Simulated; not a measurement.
# V_O (0) in a 54-atom cell of CaO (Fm-3m)

One charge state (0) of a vacancy in CaO (Fm-3m), run in a cell of 54 host atoms with 1 O taken out.

Program: an electronic-structure code. Level of theory: plane-wave PAW DFT, r2SCAN; relaxation and single points of a defect supercell. Results are calculated unless marked as measured.

### 1. The structure

The cell holds 53 atoms: 27 Ca and 26 O. Its edges and angles: a = 10.020 Å, b = 10.020 Å, c = 10.020 Å, α = 60.0°, β = 60.0°, γ = 60.0°. It derives from CaO (space group Fm-3m). Nearest the centre at fractional (0.500, 0.500, 0.500): Ca46 at 2.36 Å, Ca50 at 2.36 Å, Ca34 at 2.36 Å, Ca28 at 2.36 Å, Ca44 at 2.36 Å, Ca32 at 2.36 Å, O29 at 3.34 Å, O12 at 3.34 Å.

As a file:

```xyz
53
Lattice="0.0000 7.0852 7.0852 7.0852 0.0000 7.0852 7.0852 7.0852 0.0000" Properties=species:S:1:pos:R:3 pbc="T T T"
Ca    0.0000    0.0000    0.0000
O     2.3617    2.3617    2.3617
Ca    2.3617    2.3617    0.0000
O     4.7235    4.7235    2.3617
Ca    4.7235    4.7235    0.0000
O     7.0852    7.0852    2.3617
Ca    2.3617    0.0000    2.3617
O     4.7235    2.3617    4.7235
Ca    4.7235    2.3617    2.3617
O     7.0852    4.7235    4.7235
Ca    7.0852    4.7235    2.3617
O     9.4469    7.0852    4.7235
Ca    4.7235    0.0000    4.7235
O     7.0852    2.3617    7.0852
Ca    7.0852    2.3617    4.7235
O     9.4469    4.7235    7.0852
Ca    9.4469    4.7235    4.7235
O    11.8086    7.0852    7.0852
Ca    0.0000    2.3617    2.3617
O     2.3617    4.7235    4.7235
Ca    2.3617    4.7235    2.3617
O     4.7235    7.0852    4.7235
Ca    4.7235    7.0852    2.3617
O     7.0852    9.4469    4.7235
Ca    2.3617    2.3617    4.7235
O     4.7235    4.7235    7.0852
Ca    4.7235    4.7235    4.7235
Ca    7.0852    7.0852    4.7235
O     9.4469    9.4469    7.0852
Ca    4.7235    2.3617    7.0852
O     7.0852    4.7235    9.4469
Ca    7.0852    4.7235    7.0852
O     9.4469    7.0852    9.4469
Ca    9.4469    7.0852    7.0852
O    11.8086    9.4469    9.4469
Ca    0.0000    4.7235    4.7235
O     2.3617    7.0852    7.0852
Ca    2.3617    7.0852    4.7235
O     4.7235    9.4469    7.0852
Ca    4.7235    9.4469    4.7235
O     7.0852   11.8086    7.0852
Ca    2.3617    4.7235    7.0852
O     4.7235    7.0852    9.4469
Ca    4.7235    7.0852    7.0852
O     7.0852    9.4469    9.4469
Ca    7.0852    9.4469    7.0852
O     9.4469   11.8086    9.4469
Ca    4.7235    4.7235    9.4469
O     7.0852    7.0852   11.8086
Ca    7.0852    7.0852    9.4469
O     9.4469    9.4469   11.8086
Ca    9.4469    9.4469    9.4469
O    11.8086   11.8086   11.8086
```

The host's dielectric constants go in as inputs: 3.85 for the electrons alone, 16.67 with the ions, computed on the host (DFPT, PBEsol, on the r2SCAN cell), and a cell off the functional's own equilibrium shifts the ionic part.

The relaxed host is scaled by −1.5 % along all axes; the dielectric constants are those of the unstrained host.

The cell's shortest repeat is 10.0 Å.

### 2. Geometry, r2SCAN

Random displacements of about 0.05 Å break the site symmetry at the start, so that the relaxation can reach a distorted minimum if there is one. Forces are taken at one point at (¼, ¼, ¼).

q0.relax/input.yaml

```yaml
crystal:
  lattice:
    - [0.0, 2.361727, 2.361727]
    - [2.361727, 0.0, 2.361727]
    - [2.361727, 2.361727, 0.0]
  atoms:
    - { symbol: Ca, position: [0.0, 0.0, 0.0] }
    - { symbol: O, position: [0.5, 0.5, 0.5] }
  supercell: [3, 3, 3]
  defects: [{ vacancy: 27 }]
basis:
  ecutwfc: 500
  xc_grid: 2
hamiltonian:
  xc: r2scan
  pseudopotentials: { kind: paw, paw: { folder: soft_1 } }
kpoints:
  mp_grid: { grid: [1, 1, 1], shift: [0.25, 0.25, 0.25] }
scf:
  occupations: { method: fixed }
  max_iter: 60
output:
  forces: true
  charged_corrections: { epsilon: 3.85, static_epsilon: 16.67 }
relax:
  f_tol: 0.02
  max_steps: 80
  random_displacement: { amplitude: 0.05, seed: 978 }
checkpoint:
  write: "../q0.relax.run"
  compress: false
  write_wavefunctions: true
  write_every: 100000
```

Started as:

```
$ dft run input.yaml --threads 4 --pin off --max-ram 15073MiB --backend cpu --events-out ev --progress --plain --runs-dir out
```

Numbers of over 12 decimals in the logs are rounded to 6 here.

Output:

```text
[... repeated set-up lines and file paths are left out, and long positions are rounded to six places ...]
Engine: dft, aarch64-unknown-linux-gnu
Pseudopotentials: kind: paw
Pseudopotential: Ca, paw, valence charge 10, recommended cutoff 500 eV (meta_gga), soft_1/Ca.paw
Pseudopotential: O, paw, valence charge 6, recommended cutoff 500 eV (meta_gga), soft_1/O.paw
Functional definition: r2SCAN
  parameter k0 = 0.174
  parameter k1 = 0.065
  parameter a1 = 4.9479
  exchange = r2scan_x(k0 = k0, k1 = k1, a1 = a1)
  correlation = r2scan_c
Crystal: 53 atoms, lattice volume = 711.349 Å³
Basis set: ecut = 500 eV, 18149 PW (Γ), exchange–correlation on 150×150×150 points (8 copies of the dense FFT grid, shifted against one another)
Bands: 266, of which v1, the nominal top of the filled ones, is band 213 counted from 1 (212 counted from 0)
Symmetry: 1 space group operations
k-points: 1
Non-local potential: Ca, projectors of the file, l = 0: 3, l = 1: 2, l = 2: 2
Non-local potential: O, projectors of the file, l = 0: 2, l = 1: 2, l = 2: 1
PAW form: soft (Blöchl's): semilocal exchange-correlation on the pseudo side does not see the compensation charge
PAW frozen core: Ca, regenerated for the run's functional (the file was generated under x = pbe(κ = 0.804, μ = 0.219515), c = pbe(β = 0.066725))
PAW frozen core: O, regenerated for the run's functional (the file was generated under x = pbe(κ = 0.804, μ = 0.219515), c = pbe(β = 0.066725))
PAW one-centre angular grid: Ca, 302 points (default); XC on 160 Gauss nodes
PAW one-centre angular grid: O, 302 points (default); XC on 160 Gauss nodes
Initial density: superposition of atomic densities (chi_scale 0.1, normalization cell, long waves kept (reshape's long-wave potential 0.33 eV rms))
Initial wavefunctions: pseudopotential atomic-orbital guess
Functional: x = r2scan, c = r2scan; τ floored in thin density (d = 2e-4 eV/Å³)
SCF iter   1: F=—  HF=-64070.155581 eV  |F-HF|=—  |Δ(HF+E_count)|=         —  Δρ=8.84e-2  dr2=5.29e1  dr2_τ=1.27e0  ethr=3.10e-3  ⟨swp⟩=11.0  Hψ=1148  notcnv=0  defer=48
preconditioner: auto → Resta (q_TF=auto, 2.505 Å⁻¹)  ε∞=3.1  [insulator: Δε(μ)=2.355 eV  Ē_g=18.502 eV  n_scr=168 (ndim 8)  ℏωp=26.9 eV  f_vac=0.000  ε∞_Penn≈3.1]
SCF iter   2: F=—  HF=-64064.932266 eV  |F-HF|=—  |Δ(HF+E_count)|=    5.22e0  Δρ=3.67e-2  dr2=1.05e1  dr2_τ=1.60e0  ethr=3.10e-3  ⟨swp⟩=6.0  Hψ=525  notcnv=0  defer=50
SCF iter   3: F=—  HF=-64064.678728 eV  |F-HF|=—  |Δ(HF+E_count)|=   2.54e-1  Δρ=1.79e-2  dr2=2.42e0  dr2_τ=1.61e-1  ethr=2.47e-3  ⟨swp⟩=3.0  Hψ=644  notcnv=0  defer=50
SCF iter   4: F=—  HF=-64065.564796 eV  |F-HF|=—  |Δ(HF+E_count)|=   8.86e-1  Δρ=4.69e-3  dr2=1.44e-1  dr2_τ=1.03e-2  ethr=5.68e-4  ⟨swp⟩=5.0  Hψ=504  notcnv=0  defer=51
SCF iter   5: F=—  HF=-64065.607610 eV  |F-HF|=—  |Δ(HF+E_count)|=   4.28e-2  Δρ=1.31e-3  dr2=9.68e-3  dr2_τ=1.19e-3  ethr=3.39e-5  ⟨swp⟩=7.0  Hψ=444  notcnv=0  defer=51
SCF iter   6: F=—  HF=-64065.606491 eV  |F-HF|=—  |Δ(HF+E_count)|=   1.12e-3  Δρ=5.24e-4  dr2=1.42e-3  dr2_τ=2.16e-4  ethr=2.27e-6  ⟨swp⟩=2.0  Hψ=391  notcnv=0  defer=51
SCF iter   7: F=—  HF=-64065.606672 eV  |F-HF|=—  |Δ(HF+E_count)|=   1.82e-4  Δρ=1.17e-4  dr2=6.37e-5  dr2_τ=9.84e-6  ethr=3.33e-7  ⟨swp⟩=2.0  Hψ=324  notcnv=0  defer=51
SCF iter   8: F=-64065.606724 eV  HF=-64065.606723 eV  |F-HF|=4.65e-7  |Δ(HF+E_count)|=   5.13e-5  Δρ=2.54e-5  dr2=3.33e-6  dr2_τ=3.76e-7  ethr=2.35e-9  ⟨swp⟩=6.0  Hψ=776  notcnv=0
SCF 1 converged in 8 iterations: F = -64065.606724 eV  dr2 = 3.33e-6
  greatest PAW one-centre occupation: 0.995 electrons in one spin orbital (limit 2), on the Ca atom at site 43 (counted from 0), in its partial waves of l = 0
relax step   1: F+E_penalty+E_count = -64065.60672393 eV  Δ(F+E_penalty+E_count) = +0.000e0 eV  max|allowed force component| = 9.680e-1 eV/Å  Δτ_max = 0.0000 Å  (8 SCF iters, dr2 threshold 1.00e-5 eV, accepted)
[... the SCF cycles and remarks between the steps are left out from here to the last step ...]
relax step   2: F+E_penalty+E_count = -64065.73622537 eV  Δ(F+E_penalty+E_count) = -1.295e-1 eV  max|allowed force component| = 1.285e0 eV/Å  Δτ_max = 0.1957 Å  (6 SCF iters, dr2 threshold 5.86e-5 eV, accepted)
relax step   3: F+E_penalty+E_count = -64066.29085338 eV  Δ(F+E_penalty+E_count) = -5.546e-1 eV  max|allowed force component| = 4.329e-2 eV/Å  Δτ_max = 0.1110 Å  (6 SCF iters, dr2 threshold 1.00e-4 eV, accepted)
relax step   4: F+E_penalty+E_count = -64066.29085577 eV  Δ(F+E_penalty+E_count) = -2.385e-6 eV  max|allowed force component| = 4.300e-2 eV/Å  Δτ_max = 0.0000 Å  (4 SCF iters, accepted)
relax step   5: F+E_penalty+E_count = -64066.29208356 eV  Δ(F+E_penalty+E_count) = -1.228e-3 eV  max|allowed force component| = 3.186e-2 eV/Å  Δτ_max = 0.0100 Å  (6 SCF iters, accepted)
relax step   6: F+E_penalty+E_count = -64066.29230848 eV  Δ(F+E_penalty+E_count) = -2.249e-4 eV  max|allowed force component| = 8.525e-3 eV/Å  Δτ_max = 0.0051 Å  (5 SCF iters, dr2 threshold 5.57e-7 eV, accepted)
iter 1 solved again at ethr=1.92e-11 eV; its pass at ethr=3.10e-3 eV (dr2=8.19e-8 eV) is discarded
SCF iter   1: F=—  HF=-64066.292308 eV  |F-HF|=—  |Δ(HF+E_count)|=         —  Δρ=4.31e-6  dr2=8.19e-8  dr2_τ=2.38e-8  ethr=1.92e-11  ⟨swp⟩=1.0  Hψ=647  notcnv=0  defer=47
SCF iter   2: F=-64066.292309 eV  HF=-64066.292309 eV  |F-HF|=2.55e-9  |Δ(HF+E_count)|=   4.08e-8  Δρ=1.72e-6  dr2=1.16e-8  dr2_τ=2.26e-9  ethr=1.92e-11  ⟨swp⟩=3.0  Hψ=688  notcnv=0
SCF 7 converged in 2 iterations: F = -64066.292309 eV  dr2 = 1.16e-8
relax step   7: F+E_penalty+E_count = -64066.29230852 eV  Δ(F+E_penalty+E_count) = -3.751e-8 eV  max|allowed force component| = 8.845e-3 eV/Å  Δτ_max = 0.0000 Å  (2 SCF iters, accepted)
NSCF: frozen V_eff on 1 k-points
the band table was solved once a step of the walk had ended and its energy, with any forces and stress, was formed, with the checks that follow a solve (1208 applications of the Hamiltonian). They found nothing against the state; [...]
iter 1 solved again at ethr=2.74e-12 eV; its pass at ethr=3.10e-3 eV (dr2=1.17e-8 eV) is discarded
SCF iter   1: F=—  HF=-64066.292309 eV  |F-HF|=—  |Δ(HF+E_count)|=         —  Δρ=1.73e-6  dr2=1.17e-8  dr2_τ=2.26e-9  ethr=2.74e-12  ⟨swp⟩=1.0  Hψ=738  notcnv=0
SCF iter   2: F=-64066.292309 eV  HF=-64066.292309 eV  |F-HF|=6.40e-10  |Δ(HF+E_count)|=  5.82e-11  Δρ=7.90e-7  dr2=2.57e-9  dr2_τ=4.42e-10  ethr=2.74e-12  ⟨swp⟩=2.0  Hψ=483  notcnv=0
SCF 8 converged in 2 iterations: F = -64066.292309 eV  dr2 = 2.57e-9
NSCF: frozen V_eff on 1 k-points
the band table was solved once a step of the walk had ended and its energy, with any forces and stress, was formed, with the checks that follow a solve (868 applications of the Hamiltonian). They found nothing against the state; [...]
SCF converged after 2 iterations
Free energy (F): -64066.292309 eV
Harris-Foulkes:  -64066.292309 eV  (|F-HF|=6.40e-10)
Internal energy: -64066.292309 eV  (E = F + TS)
E sigma→0 (E₀):  -64066.292309 eV
Fermi energy:    11.141649 eV
--- Per-component energies (eV) ---
  E_band       = -2842.653697
  E_kinetic    = 11398.835179
  E_local      = -23571.220068  (includes V_loc(G=0)·N_el)
  E_nonlocal   = 3770.869650
  E_hartree    = 7878.730273
  E_xc         = -5344.529844
  E_vxc        = -7606.714364  (∫ρ·V_xc dr)
  E_paw        = -27808.894876  (= ΣΔE_a)
  E_vpaw       = -3056.173532  (= ΣTr[D̂ρ^β])
  E_aug_tail   = 0.007482  (compensation charges beyond the density's cutoff)
  E_vtau       = 464.281319  (kinetic-family band-sum trace: ∫τ·v_τ [+ j·A + Jᵃ·Aᵃ] dr)
  E_ewald      = -30383.301664
  E_core_change = -6.788439  (= ΣΔE_core)
  E_smearing   = -0.000000  (= −TS)
  E_closure    = -0.000000  (closes the sum)
  Σ components = -64066.292309   (vs F -64066.292309, Δ=0.00e0)
--- Forces (eV/Å), atoms counted from 1 ---
  atom   1  Ca    -0.00140662    -0.00051842    -0.00034317
  atom   2  O     -0.00253944    -0.00088632    -0.00126031
  [... 9 atoms left out ...]
  atom  12  O     -0.00012197    -0.00179179    -0.00186379
  [... 3 atoms left out ...]
  atom  16  O     -0.00222059    -0.00096204    -0.00079080
  [... 11 atoms left out ...]
  atom  28  Ca    -0.00214995    -0.00773057    -0.00283763
  atom  29  O     -0.00066992     0.00082658    -0.00062558
  [... 1 atom left out ...]
  atom  31  O      0.00050194    -0.00096862     0.00107700
  atom  32  Ca     0.00187809    -0.00202848    -0.00802241
  [... 1 atom left out ...]
  atom  34  Ca     0.00089079    -0.00334948     0.00027984
  [... 9 atoms left out ...]
  atom  44  Ca     0.00072793     0.00359453    -0.00165707
  [... 1 atom left out ...]
  atom  46  Ca    -0.00486120    -0.00174643     0.00721880
  [... 3 atoms left out ...]
  atom  50  Ca    -0.00044912     0.00785148    -0.00260236
  [... 3 atoms left out ...]
  max |Σ_I F_I| component: 8.24e-2 eV/Å
--- Band table (eV) ---
  k-point 0: bands = ["-31.0002", "-30.9447", "-30.9223", "-30.9221", [... 258 left out ...] "16.4494", "16.4495", "16.4830", "16.5417"]
--- Relaxed structure (7 steps of the walk, 7 accepted, 0 SCFs on fresh bases) ---
  F+E_penalty+E_count = -64066.29230852 eV   max|allowed force component| = 8.845e-3 eV/Å
  atoms:
    - { symbol: Ca, position: [-0.000690, -0.000349, 7.725602945909569e-5] }
    - { symbol: O, position: [0.165937, 0.166299, 0.166725] }
    [... 9 atoms left out ...]
    - { symbol: O, position: [0.165291, 0.499646, 0.834129] }
    [... 3 atoms left out ...]
    - { symbol: O, position: [0.165268, 0.833697, 0.500097] }
    [... 11 atoms left out ...]
    - { symbol: Ca, position: [0.329758, 0.330042, 0.669334] }
    - { symbol: O, position: [0.499430, 0.499788, 0.834077] }
    [... 1 atom left out ...]
    - { symbol: O, position: [0.499305, 0.833682, 0.166041] }
    - { symbol: Ca, position: [0.329769, 0.668891, 0.330442] }
    [... 1 atom left out ...]
    - { symbol: Ca, position: [0.330090, 0.669245, 0.669716] }
    [... 9 atoms left out ...]
    - { symbol: Ca, position: [0.668520, 0.330080, 0.330444] }
    [... 1 atom left out ...]
    - { symbol: Ca, position: [0.668868, 0.330396, 0.669776] }
    [... 3 atoms left out ...]
    - { symbol: Ca, position: [0.668901, 0.669349, 0.330782] }
    [... 3 atoms left out ...]
```

Run time: 1.7 min. Hardware: 4 threads of Arm Neoverse V2, shared host; peak memory 1.8 GiB; 6.4 min of CPU time.

Step by step:

```
step  energy less that of the first step (eV)  largest force component (eV/Å)
   1                                   0.0000                          0.9680
   2                                  -0.1295                          1.2854
   3                                  -0.6841                          0.0433
   4                                  -0.6841                          0.0430
   5                                  -0.6854                          0.0319
   6                                  -0.6856                          0.0085
   7                                  -0.6856                          0.0088
```

The atoms that moved most (Å, from the sites as typed, ahead of the random displacement, the mean shift of all atoms taken out):

```
atom      dx      dy      dz  length
Ca50   0.003   0.002   0.042   0.042
Ca46   0.003   0.042   0.002   0.042
Ca34   0.042   0.003   0.003   0.042
Ca44  -0.042  -0.003  -0.003   0.042
Ca32  -0.003  -0.041  -0.002   0.042
Ca28  -0.003  -0.002  -0.041   0.041
 O45   0.002   0.006   0.006   0.008
 O33   0.006   0.002   0.006   0.008
```

The largest force component ends at 0.0088 eV/Å, within the tolerance of 0.02 eV/Å. The energy fell by 0.69 eV, counted from the randomly displaced start.

The atoms nearest to the centre after the run:

```
atom  distance (Å)
Ca50         2.397
Ca46         2.399
Ca34         2.402
Ca44         2.405
Ca32         2.407
Ca28         2.410
 O45         3.340
 O33         3.342
 O43         3.343
 O29         3.344
 O31         3.345
 O39         3.345
 O16         3.349
 O24         3.349
 O12         3.351
 O26         3.352
```

[end of part 1 of 2]

[Logs are printed without paths, hosts, clocks, repeated set-up lines and the standing remarks that a program may print on its own settings, such as how far it seeks lower states.]

[Hosts, paths, dates, database ids (printed as entryN), source tags and the programs' standing remarks are cut or masked in the printed files.]

[A defect's name tells the site on which it was built; relaxed atoms can leave that site.]

[For some hosts the program warned that the k-mesh of the response run may be too coarse for force constants and the static dielectric constant; such warnings are not shown here.]
